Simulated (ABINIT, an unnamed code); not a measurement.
# A GW chain in ABINIT: Rb2SiF6 (Fm-3m), part 3 of 3

Aim: the G0W0 gap of Rb2SiF6 (Fm-3m) on LDA, step by step.

ABINIT 10.8.3; LDA and many-body steps on it, plane waves. Known limits of the many-body steps: not at the basis limit; no spin-orbit coupling; coarse k mesh.

So far. Step 4 (Empty states on the mesh, 2×2×2 mesh, 294 bands): On this mesh the gap is 7.149 eV. Step 5 (Screening, 2×2×2 mesh, 268 bands, screening to 176.9 eV): Local fields lower ε∞ by 10 %. On a Γ-centred mesh this coarse the value itself is usually too large, while a short band sum pulls it down.

## 6. Self-energy, 2×2×2 mesh, 268 bands, screening to 176.9 eV

The self-energy is evaluated for the states that the input lists, and the levels follow from it, in one-shot runs by the linearised quasiparticle equation.

This step: G0W0 on LDA, plane waves, norm-conserving pseudopotentials.

Input file run.abi:

```
acell 3*1.0 Angstrom
rprim 
  -0.000000000000 4.176641685600 4.176641685600
  4.176641685600 -0.000000000000 4.176641685600
  4.176641685600 4.176641685600 -0.000000000000
ntypat 3
znucl 37 14 9
natom 9
typat 1 1 2 3 3 3 3 3 3
xred 
  0.750000000000 0.750000000000 0.750000000000
  0.250000000000 0.250000000000 0.250000000000
  0.000000000000 0.000000000000 0.000000000000
  0.796226170000 0.203773830000 0.796226170000
  0.203773830000 0.203773830000 0.796226170000
  0.796226170000 0.796226170000 0.203773830000
  0.203773830000 0.796226170000 0.203773830000
  0.203773830000 0.796226170000 0.796226170000
  0.796226170000 0.203773830000 0.203773830000
pp_dirpath "pseudos"
pseudos "Rb.upf, Si.upf, F.upf"
ecut 36
ngkpt 2 2 2
nshiftk 1
shiftk 0 0 0
kptopt 1
chksymbreak 0
istwfk *1
occopt 1
irdwfk 1
optdriver 4
nband 268
gwcalctyp 0
ecutsigx 36
symsigma 1
nkptgw 1
kptgw 
  0.0000000000 0.0000000000 0.0000000000
bdgw 
  30 35
ecuteps 6.5
irdscr 1
ppmodel 1
indata_prefix "in"
outdata_prefix "out"
tmpdata_prefix "tmp"
```

Run with:

```sh
$ OMP_NUM_THREADS=1 mpirun -n 4 abinit run.abi > log
```

Numbers of over 12 decimals in the logs are rounded to 6 here.

The program printed:

```text
.Version 10.8.3 of ABINIT. v10.8.2 released Aug 2026.

 Symmetries : space group Fm -3 m (#225); Bravais cF (face-center cubic)
[... echo of the input left out ...]
== DATASET  1 ==================================================================
-   mpi_nproc: 4, omp_nthreads: 1 (-1 if OMP is not activated)

--- !DatasetInfo
iteration_state: {dtset: 1, }
dimensions: {natom: 9, nkpt: 3, mband: 268, nsppol: 1, nspinor: 1, nspden: 1, mpw: 10190, }
cutoff_energies: {ecut:  36.0, pawecutdg:  -1.0, }
electrons: {nelect:   6.40000000E+01, charge:   0.00000000E+00, occopt:   1.00000000E+00, tsmear:   1.00000000E-02, }

 SIGMA: Calculation of the GW corrections

 Based on a program developped by R.W. Godby, V. Olevano, G. Onida, and L. Reining.
 Incorporated in ABINIT by V. Olevano, G.-M. Rignanese, and M. Torrent.
.Using double precision arithmetic ; gwpc =  8

[... cell and pseudopotentials left out ...]
--------------------------------------------------------------------------------

 ==== K-mesh for the wavefunctions ====
 Number of points in the irreducible wedge :     3
[... list of points left out ...]
 Together with 48 symmetry operations and time-reversal symmetry
 yields     8 points in the full Brillouin Zone.

 ==== Q-mesh for screening function ====
 Number of points in the irreducible wedge :     3
[... list of points left out ...]
 Together with 48 symmetry operations and time-reversal symmetry
 yields     8 points in the full Brillouin Zone.

 vcoul_init : cutoff-mode = AUXILIARY_FUNCTION
 q-points for optical limit:   1
     1)      0.000010    0.000020    0.000030
 setmesh: FFT mesh size selected  =    64x   64x   64
          total number of points  =       262144

 Number of electrons calculated from density =   64.0000; Expected =   64.0000
 average of density, n =  0.065084
 r_s =    1.5422
 omega_plasma =   24.6089 [eV]

 === KS Band Gaps ===
  >>>> For spin  1
   Minimum direct gap =   7.1488 [eV], located at k-point      :   0.0000  0.0000  0.0000
   Fundamental gap    =   7.1488 [eV], Top of valence bands at :   0.0000  0.0000  0.0000
                                       Bottom of conduction at :   0.0000  0.0000  0.0000
 SIGMA fundamental parameters:
 PLASMON POLE MODEL  1
 number of plane-waves for SigmaX                10081
 number of plane-waves for SigmaC and W            749
 number of plane-waves for wavefunctions         10081
 number of bands                                   268
 number of independent spin polarizations            1
 number of spinorial components                      1
 number of k-points in IBZ                           3
 number of q-points in IBZ                           3
 number of symmetry operations                      48
 number of k-points in BZ                            8
 number of q-points in BZ                            8
 number of frequencies for dSigma/dE                 9
 frequency step for dSigma/dE [eV]                0.25
 number of omega for Sigma on real axis              0
 max omega for Sigma on real axis  [eV]           0.00
 zcut for avoiding poles [eV]                     0.10

 EPSILON^-1 parameters (SCR file):
 dimension of the eps^-1 matrix on file            749
 dimension of the eps^-1 matrix used               749
 number of plane-waves for wavefunctions         10081
 number of bands                                   268
 number of q-points in IBZ                           3
 number of frequencies                               2
 number of real frequencies                          1
 number of imag frequencies                          1

 matrix elements of self-energy operator (all in [eV])

 Perturbative Calculation

--- !SelfEnergy_ee
iteration_state: {dtset: 1, }
kpoint     : [   0.000,    0.000,    0.000, ]
spin       : 1
KS_gap     :    7.149
QP_gap     :   11.314
Delta_QP_KS:    4.166
data: !SigmaeeData |
     Band     E0 <VxcDFT>   SigX SigC(E0)      Z dSigC/dE  Sig(E)    E-E0       E
       30  -2.253 -22.863 -30.402   4.874   0.826  -0.211 -25.064  -2.201  -4.454
       31  -2.253 -22.863 -30.402   4.874   0.826  -0.211 -25.064  -2.201  -4.454
       32  -2.253 -22.863 -30.402   4.874   0.826  -0.211 -25.064  -2.201  -4.454
       33   4.896  -9.567  -4.782  -2.610   0.903  -0.107  -7.602   1.965   6.861
       34   7.486  -9.033  -3.872  -2.649   0.905  -0.105  -6.759   2.274   9.760
       35   7.486  -9.033  -3.872  -2.649   0.905  -0.105  -6.759   2.274   9.760

== END DATASET(S) ==============================================================
================================================================================

 -outvars: echo values of variables after computation  --------
           etotal      0.0000000000E+00
            nband         268
             nkpt           3
          spgroup         225
 [... the other variables as echoed above ...]

 Calculation completed.
```

Hardware: 4 MPI ranks of Intel Xeon Platinum 8259CL at 2.50GHz (Skylake/Cascade Lake), shared host.

This step gave:

- G0W0 gap on the points computed: 11.31 eV
- starting gap on the mesh: 7.149 eV
- k of the valence top: 0, 0, 0
- k of the conduction bottom: 0, 0, 0
- Z at the valence top: 0.826
- Z at the conduction bottom: 0.903
- least direct G0W0 gap on the computed points: 11.31 eV

The gap on the mesh goes from 7.15 eV to 11.31 eV, a correction of +4.17 eV.

Limits: finite bands, cutoff and mesh; no spin-orbit coupling; coarse k mesh. v1 is the top filled band, c1 the lowest empty one. The levels before and after the correction (eV, zero at the valence-band top of each column):

|  | conduction bottom | valence top |
| --- | --- | --- |
| Kohn-Sham | 7.15 | 0.00 |
| G0W0 | 11.31 | 0.00 |

|  | level | energy (eV) |
| --- | --- | --- |
| Kohn-Sham | Γ v3-v1 | 0.000 |
| Kohn-Sham | Γ c1 | 7.149 |
| Kohn-Sham | Γ c2-c3 | 9.739 |
| G0W0 | Γ v3-v1 | 0.000 |
| G0W0 | Γ c1 | 11.315 |
| G0W0 | Γ c2-c3 | 14.214 |

## 8. Results

| Quantity | Value |
| --- | --- |
| LDA gap | 7.15 eV, direct |
| G0W0 gap on the mesh | 11.31 eV |
| GW settings | 2×2×2 mesh, 268 bands, screening to 176.9 eV, Godby-Needs plasmon pole |
| known limits | not at the basis limit; no spin-orbit coupling; coarse k mesh |

G0W0 moves the gap on the mesh from 7.15 eV to 11.31 eV (+4.17 eV), with Z of 0.83 and 0.90 at the edges. Local fields lower the RPA ε∞ on this mesh from 2.14 to 1.92; a Γ-centred mesh this coarse tends to raise both, most where the direct gap is narrow, while a short band sum lowers them. Only 1 of the mesh's irreducible points was corrected, so a valley elsewhere could overtake. The dearest step here is «empty states on the mesh». Bands and cutoff are finite, so the gap is not at the basis limit. The miss can reach some tenths of an eV and take either sign; the mesh is an error of its own. In the G0W0 run levels were corrected at 1 k point alone, so a gap called «on the mesh» is the least over those, and an edge elsewhere would be missed. The 2×2×2 mesh is coarse for this cell, which bears on the long-range parts of exchange and screening. The many-body steps are scalar-relativistic: spin-orbit coupling is not in them.

[Paths, hosts, dates, memory and timing lines, banners, echoed tables and standing remarks are left out of the program output.]

[Logs are printed without paths, hosts, clocks, repeated set-up lines and the standing remarks that a program may print on its own settings, such as how far it seeks lower states.]

[Runs of the session that timed out or met a known fault of the program may be left out.]

[Hosts, paths, dates, database ids (printed as entryN), source tags and the programs' standing remarks are cut or masked in the printed files.]

[G0W0 gaps are taken among the corrected bands and points alone; a level outside them can change the order at an edge.]

[Where the unnamed code stands beside ABINIT at settings called matched, ABINIT's density can come from a denser mesh and the files from another edition; pairs whose starting gaps differed by over 0.03 eV were left out, so agreement reads better than it is.]
